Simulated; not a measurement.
# CuCl (F-43m): phonons and vibrational spectra, part 2 of 2

The cell of CuCl (F-43m) is at rest. What are its phonons? After the zone centre comes a 3×3×3 q mesh on a 9×9×9 k mesh.

DFT LDA, scalar-relativistic, plane waves, PAW; PAW set soft_1.

So far. Step 2 (Linear response at the zone centre): Before it was imposed, the acoustic sum rule was missed by 3.6e-4 eV/Å² and the charge sum rule by 1.8e-4 e. Small misses are needed for a sound result but don't prove that mesh and cutoff are converged. The lowest optical mode is real, 190 cm⁻¹.

### Step 3. Response at finite wavevector

Stability and thermal properties need the whole zone. Linear response on a 3×3×3 q mesh gives force constants as far as a supercell of that size would, and the tensors from the zone-centre run are typed in so that the long-range dipole term is interpolated apart.

The input, input.yaml:

```yaml
crystal:
  lattice:
    - [1.841041817, 1.0629259886, 3.0061533663]
    - [-1.841041817, 1.0629259886, 3.0061533663]
    - [0.0, -2.1258519772, 3.0061533663]
  atoms:
    - { symbol: Cu, position: [0.9914895357, 0.9914895357, 0.9914895357] }
    - { symbol: Cl, position: [0.2415104643, 0.2415104643, 0.2415104643] }
kpoints:
  mp_grid: { grid: [9, 9, 9] }
hamiltonian:
  xc: lda
  pseudopotentials: { kind: paw, paw: { folder: soft_1 }, xc_functional: pbe }
scf:
  occupations: { method: fixed }
output:
  eigenvalues: true
phonons:
  method: dfpt
  qmesh: [3, 3, 3]
  temperatures: { t_max: 1000, t_step: 50 }
  qpath:
    path:
      - [[0.0, 0.0, 0.0], [0.5, 0.49997169, -2.831e-05], [0.62499292, 0.62495753, 0.24996461]]
      - [[0.74997877, 0.3749363, 0.37495753], [0.0, 0.0, 0.0], [0.49998584, 0.49995753, 0.49997169], [0.74998584, 0.49994338, 0.24995753], [0.5, 0.49997169, -2.831e-05]]
    npoints: 10
  non_analytic_term:
    high_frequency_dielectric_tensor: [[5.6064, 0.0, 0.0], [0.0, 5.6064, 0.0], [0.0, 0.0, 5.6049]]
    born_effective_charges:
      - { species: Cu, tensor: [[1.0044, 0.0, 0.0], [0.0, 1.0044, 0.0], [0.0, 0.0, 1.0045]] }
      - { species: Cl, tensor: [[-1.0044, 0.0, 0.0], [0.0, -1.0044, 0.0], [0.0, 0.0, -1.0045]] }
    source: "zone-centre run at this cell"
```

Started as:

```
> dft run input.yaml --threads 4 --pin off --max-ram 10240MiB --backend cpu --events-out ev --progress --plain --runs-dir out
```

Numbers of over 12 decimals in the logs are rounded to 6 here.

The log of the run:

```text
Warning: phonons: the dynamical matrix that this run interpolates holds no multipole term above the dipole-dipole one, and a site of this crystal is no centre of inversion, so its interpolated transverse optical and acoustic branches and sound speeds can stay off near Gamma, and the density of states and the thermodynamics with them. What a run solves at a wave vector of phonons.qpoints, Gamma apart, where the deck admits one, is free of this, and under fd what a larger phonons.supercell samples
[...]
Crystal: 2 atoms, lattice volume = 35.296 Å³
Basis set: ecut = 420 eV, 701 PW (Γ), exchange–correlation on 50×50×50 points (8 copies of the dense FFT grid, shifted against one another)
Bands: 17, of which v1, the nominal top of the filled ones, is band 13 counted from 1 (12 counted from 0)
Symmetry: 6 space group operations
k-points: 85 of 729 (time reversal used)
[...]
SCF iter   1: F=—  HF=-7601.233061 eV  |F-HF|=—  |Δ(HF+E_count)|=         —  Δρ=8.99e-2  dr2=2.63e0  ethr=3.10e-3  ⟨swp⟩=5.0  Hψ=6632  notcnv=0  defer=158
[...]
SCF iter  12: F=-7600.574955 eV  HF=-7600.574955 eV  |F-HF|=1.82e-12  |Δ(HF+E_count)|=  1.82e-12  Δρ=7.48e-8  dr2=1.12e-12  ethr=1.00e-12  ⟨swp⟩=8.0  Hψ=8373  notcnv=0
SCF 1 converged in 12 iterations: F = -7600.574955 eV  dr2 = 1.12e-12
[...]
NSCF: frozen V_eff on 85 k-points
[...]
DFPT response loops at q = (0, 0, 0) (fractional): preconditioner auto → none (the input reference at scf.mixing.eps_inf says where Resta's filter doesn't serve); β = 0.50; Broyden in place of MSR1
[...]
SCF converged after 12 iterations
Free energy (F): -7600.574955 eV
[...]
Internal energy: -7600.574955 eV  (E = F + TS)
E sigma→0 (E₀):  -7600.574955 eV
Fermi energy:    8.443101 eV
[...]
--- Band table (eV; the first three rows and the last of 85) ---
  k-point 0: bands = [... 9 lower, 6.4628, 8.4429, 8.4431, 8.4431, 9.0822, 14.9880, 14.9880, 14.9894]
  k-point 1: bands = [... 9 lower, 6.4528, 8.0239, 8.3637, 8.3638, 9.7053, 14.7338, 15.1762, 15.1773]
  k-point 2: bands = [... 9 lower, 6.4464, 7.4568, 8.1604, 8.1605, 10.6448, 14.4774, 15.5152, 15.5158]
  k-point 84: bands = [... 9 lower, 6.5255, 6.6590, 7.5099, 7.6587, 11.8723, 14.6909, 15.7626, 15.9759]
--- Phonons (Γ-DFPT): 4 representative perturbations + reference (Σ response iterations 12) ---
  ASR residual: 9.366e-5 → 0.000e0 eV/Å²; symmetrization residual: 1.323e-6 eV/Å²
  ASR residual per site (eV/Å²): 9.37e-5 4.80e-6
  Γ frequencies (cm⁻¹): 0.00 0.00 0.00 190.12 190.19 190.19
--- Phonons (arbitrary-q DFPT): 6 irreducible q on the 3×3×3 mesh ---
  q = [0.0000, 0.0000, 0.0000] (star 1, of the zone-centre solve; hermiticity 8.74e-7, symmetrization 7.84e-13): -0.00 0.00 0.00 190.12 190.19 190.19
  q = [0.0000, 0.0000, 0.3333] (star 6, 6 solved perturbations on 405 of 729 k-point pairs; hermiticity 4.15e-7, symmetrization 4.49e-13): 34.46 34.46 113.54 217.32 217.38 269.94
  q = [0.0000, 0.3333, 0.3333] (star 6, 4 solved perturbations in 2268 linear systems a pass and spin channel, the states on 729 of 729 k-point pairs; hermiticity 4.19e-7, symmetrization 3.19e-11): 44.60 44.60 124.19 243.74 243.78 260.40
[...]
sum rule: each row above includes the acoustic sum rule's correction from the zone centre's row sums; it moved no ω² by more than (0.63 cm⁻¹)²
  mesh force constants: q→R imaginary residual 3.17e-16; ASR residual 9.366e-5 → 0.000e0 eV/Å²; symmetrization residual 6.217e-15 eV/Å²
  interpolated dispersion: 63 rows × 6 modes
  density of states and harmonic sums: on the 21×21×21 q-mesh, interpolated from the force constants of a 3×3×3 supercell (with the dipole–dipole term of supplied tensors)
  largest difference from the sums on the solved wave vectors: F 2.78e-2 eV, S 3.74e-5 and C_V 9.54e-6 eV/K
  zero-point energy: 0.059049 eV/cell   skipped modes (ω ≤ 0): 3   left out of the sums: 5.40e-5 of the cell's modes: C_V's classical limit lies that fraction below 3 k_B per atom; for a crystal, a wire or a layer, F and S can be off by more, and a phonons.interpolated_qmesh denser along its periods is the remedy for the sampling
```

The job ended after 98 s (4 threads of Intel Xeon 6975P-C (Granite Rapids), shared host; peak memory 1.2 GiB; 5.9 min of CPU time).

Numbers from this step:

```yaml
sum_rule_residual_before_enforcement: 9.37e-5 eV/Å²
lowest_frequency_on_the_path: 0 cm⁻¹
highest_frequency_on_the_path_or_at_a_solved_wavevector: 289.1 cm⁻¹
mean_frequency: 158.7 cm⁻¹
debye_temperature_second_moment: 343 K
logarithmic_mean_frequency: 121.9 cm⁻¹
lowest_mode_on_the_q_mesh_acoustic_modes_at_gamma_apart: 34.45 cm⁻¹
zero_point_energy_per_atom: 29.52 meV
heat_capacity_at_300_k: 23.42 J/(mol atoms K)
vibrational_entropy_at_300_k: 39.09 J/(mol atoms K)
edges_of_the_widest_gap_between_branches_on_path_and_mesh: 136.2, 190.1 cm⁻¹
```

Frequencies (cm⁻¹) solved at each irreducible wavevector; negative means imaginary. Frequencies by wavevector, by row:

```tsv
q in reciprocal lattice units	star	mode 1	mode 2	mode 3	mode 4	mode 5	mode 6
0 0 0	1	0	0	0	190.1	190.2	190.2
0 0 0.3333	6	34.5	34.5	113.5	217.3	217.4	269.9
0 0.3333 0.3333	6	44.6	44.6	124.2	243.7	243.8	260.4
0 0.3333 -0.3333	6	43.3	57	131.8	242.1	264	273.8
0.3333 0.3333 0.3333	2	34.5	34.5	113.5	217.4	217.4	269.9
0.3333 0.3333 -0.3333	6	43.3	57	131.8	242.1	264	273.8
```

Interpolated from a 3×3×3 q mesh, with the LO-TO term (at Γ the limit along the path; where Γ stands inside the path, tables give the limit on arrival). Phonon branches along the path, in cm⁻¹:

```tsv
point	branch 1	branch 2	branch 3	branch 4	branch 5	branch 6
Γ	0	0	0	190	190	217
halfway	38	38	107	227	228	244
X	50	50	136	259	259	279
halfway	49	52	136	256	262	277
U	46	55	134	249	268	272
jump to K	46	55	134	249	268	272
halfway	27	53	106	213	230	256
Γ	0	0	0	190	190	217
halfway	28	28	100	209	209	251
L	40	40	122	225	225	289
halfway	41	55	128	238	246	282
W	41	60	136	258	265	270
halfway	46	56	136	259	261	275
X	50	50	136	259	259	279
```

The phonon branches as a text plot (rows in cm⁻¹):

```
    283 |            **                        *********       **
    271 |         ***  *********              *         *******
    259 |       *********  **   *            *          *********
    247 |      * *       *** **  *          *         ***
    235 |    ** *           *  ** **      **       ****
    223 |****  *             *** *  ******    ******
    211 |   ***                 ****        **
    199 |  *                      ***    ***
    187 |**                          ****
    175 |
    163 |
    151 |
    139 |           *******                             *********
    126 |        ***       ****                 ********
    114 |       *              *             ***
    102 |      *                *           *
     90 |    **                  *         *
     78 |   *                     **
     66 |                                 *               *
     54 |  *      ***************   *    *          ****** ******
     42 |      ***       ******  ***           ****************
     30 | * ***                **   **  *   ***
     18 |  *                     *** *   ***
      6 |**                         *****
         Γ           X  U|K            Γ         L        W     X
```

Tetrahedra on a 21×21×21 mesh, mean over bins of 5 cm-1. Interpolated from a 3×3×3 q mesh. Table of phonon density of states by wavenumber; read off at these points:

```tsv
wavenumber (cm⁻¹)	phonon density of states (1/cm⁻¹/cell)
2	7.0e-5
18	0.0042
28	0.0148
42	0.103
58	0.0617
72	0.00134
82	0.00209
98	0.00445
112	0.0117
122	0.0351
132	0.0482
138	0.0129
152	0
168	0
178	0
192	0.00231
208	0.0111
218	0.0202
232	0.0443
248	0.0471
252	0.0480
262	0.0364
272	0.058
288	0.00751
```

The partial phonon density of states has structure finer than the step of the table below, so its rows give means over 10 cm⁻¹, whole bins alone (the curve runs from -10 to 308 cm⁻¹). Peaks (cm⁻¹: height): Cl 41.9: 0.0203, 255.6: 0.0412, 275.5: 0.0558; Cu 41.9: 0.0763, 55.9: 0.0557, 131.8: 0.0440, 229.6: 0.00963.

Phonopy on the run's constants, 19x19x19 mesh, Gaussian sigma 2.3 cm-1. Interpolated from a 3×3×3 q mesh. Table of partial phonon density of states by wavenumber; means over each step; values in 1/cm⁻¹/cell:

```tsv
wavenumber (cm⁻¹)	Cl	Cu
0	5.6e-5	1.0e-4
10	5.5e-4	0.00109
20	0.00210	0.00470
30	0.00610	0.0169
40	0.0166	0.0596
50	0.0115	0.0507
60	0.00507	0.0270
70	3.1e-4	9.5e-4
80	4.2e-4	0.00146
90	5.8e-4	0.00251
100	7.7e-4	0.00451
110	0.00105	0.00918
120	0.00154	0.0249
130	9.8e-4	0.0399
140	6.0e-5	0.00942
150	0	7.0e-7
160	0	0
170	0	0
180	2.0e-6	6.5e-7
190	9.7e-4	5.1e-4
200	0.00465	0.00215
210	0.00948	0.00374
220	0.0194	0.00653
230	0.0331	0.00936
240	0.0370	0.00844
250	0.0399	0.00714
260	0.0352	0.00428
270	0.0359	0.00287
280	0.0322	0.00229
290	0.00463	2.8e-4
300	5.0e-6	2.5e-7
```

Second derivatives of the energy by pair, one row for each kind of neighbour of each atom listed. Each entry sums the pair over the periodic images of the supercell that the q mesh stands for, and in a polar crystal it holds the long-range dipole part too. Force constants by pair, by row:

```tsv
atom	neighbour	distance (Å)	third of the trace (eV/Å²)	along the pair's line (eV/Å²)
Cu1	itself	0	3.456	–
Cu1	Cl	2.255	-0.8294	-2.926
Cu1	Cl	2.255	-0.8288	-2.924
Cu1	Cu	3.682	-0.0193	-0.1875
Cu1	Cl	4.317	0.0059	0.0405
Cu1	Cl	4.318	0.0059	0.0405
Cu1	Cu	5.207	-0.0129	-0.0269
Cu1	Cl	5.674	0.0332	0.0873
Cu1	Cl	5.674	0.0333	0.0872
Cl2	itself	0	6.947	–
Cl2	Cu	2.255	-0.8294	-2.926
Cl2	Cu	2.255	-0.8288	-2.924
Cl2	Cl	3.682	-0.3168	-0.9028
Cl2	Cu	4.317	0.0059	0.0405
Cl2	Cu	4.318	0.0059	0.0405
Cl2	Cl	5.207	0.001	-0.0033
Cl2	Cu	5.674	0.0332	0.0873
Cl2	Cu	5.674	0.0333	0.0872
```

Harmonic thermodynamic functions per atom, from the density of states. Interpolated from a 3×3×3 q mesh. Thermodynamic functions, by row:

```tsv
T (K)	F_vib (meV/atom)	S (J/mol-atom/K)	C_V (J/mol-atom/K)
0	29.52	0	0
50	27.91	7.865	9.485
100	21.51	16.58	16.05
200	-3.02	29.9	21.77
300	-39.04	39.09	23.42
400	-83.25	45.93	24.06
500	-133.8	51.34	24.37
600	-189.3	55.8	24.54
700	-249.2	59.59	24.65
800	-312.7	62.88	24.71
900	-379.4	65.8	24.76
1000	-449	68.41	24.8
```

Harmonic mean-square displacement, third of the trace. Interpolated from a 3×3×3 q mesh. Mean square displacements, by row:

```tsv
T (K)	Cu1 U_eq (Å²)	Cl2 U_eq (Å²)
0	0.00424	0.00342
100	0.01448	0.00956
300	0.04183	0.02612
600	0.08334	0.05168
```

Symmetry leaves 6 wavevectors to solve. The lowest mode among them, the acoustic zeros apart, lies at q = (0.333, 0.333, 0.333) and is real, 34.5 cm⁻¹.

### Step 4. Summary of results

* space group (within 0.01 Å): F-43m
* volume per atom: 17.6 Å³
* gap on the k-mesh: 0.639 eV
* highest optical mode at the zone centre (no LO-TO term): 190 cm⁻¹
* top of the zone-centre spectrum with the field: 217 cm⁻¹
* lowest optical zone-centre mode: 190 cm⁻¹
* mean high-frequency dielectric constant: 5.61
* mean static dielectric constant: 7.31
* largest Born charge (third of the trace): 1.00 e
* lowest mode on the q mesh (acoustic modes at Γ apart): 34.5 cm⁻¹
* highest frequency on the path or at a solved wavevector: 289 cm⁻¹
* zero-point energy per atom: 29.5 meV
* heat capacity at 300 K: 23.4 J/(mol atoms K)
* vibrational entropy at 300 K: 39.1 J/(mol atoms K)
* Debye temperature (second moment): 343 K
* imaginary modes on the 3×3×3 q mesh: none

In words: The structure is a minimum as far as tested: no mode is imaginary at the 6 irreducible wavevectors of the 3×3×3 mesh, and the softest away from the acoustic zeros lies at 34 cm⁻¹. Without the field, the optical modes at Γ span 190 to 190 cm⁻¹. With the macroscopic field of the longitudinal modes the top of the zone-centre spectrum lies at 217 cm⁻¹, against 190 cm⁻¹ without it. Lattice motion raises the mean dielectric constant from 5.606 to 7.315. The strongest infrared line is at 190 cm⁻¹. Averaged over orientations, the strongest Raman line at 532 nm and 300 K is at 190 cm⁻¹, among the modes without the field; their longitudinal partners can be Raman active too. The tensors are the static, non-resonant ones, while 532 nm light (2.33 eV) lies above the computed gap. On the path and the mesh, the widest gap between branches runs from 136 to 190 cm⁻¹. The relaxed cell left the space group of the starting entry, even within 0.1 Å, so it may not be the phase that the entry, or a measurement on it, describes. The program warns that the interpolation holds no quadrupole term, so branches close to Γ can be off in this crystal. The PAW files were made for PBE and serve the other functionals too. These are harmonic frequencies at zero temperature: anharmonic shifts, linewidths and thermal expansion are left out.

[Logs are printed without paths, hosts, clocks, repeated set-up lines and the standing remarks that a program may print on its own settings, such as how far it seeks lower states.]

[Hosts, paths, dates, database ids (printed as entryN), source tags and the programs' standing remarks are cut or masked in the printed files.]
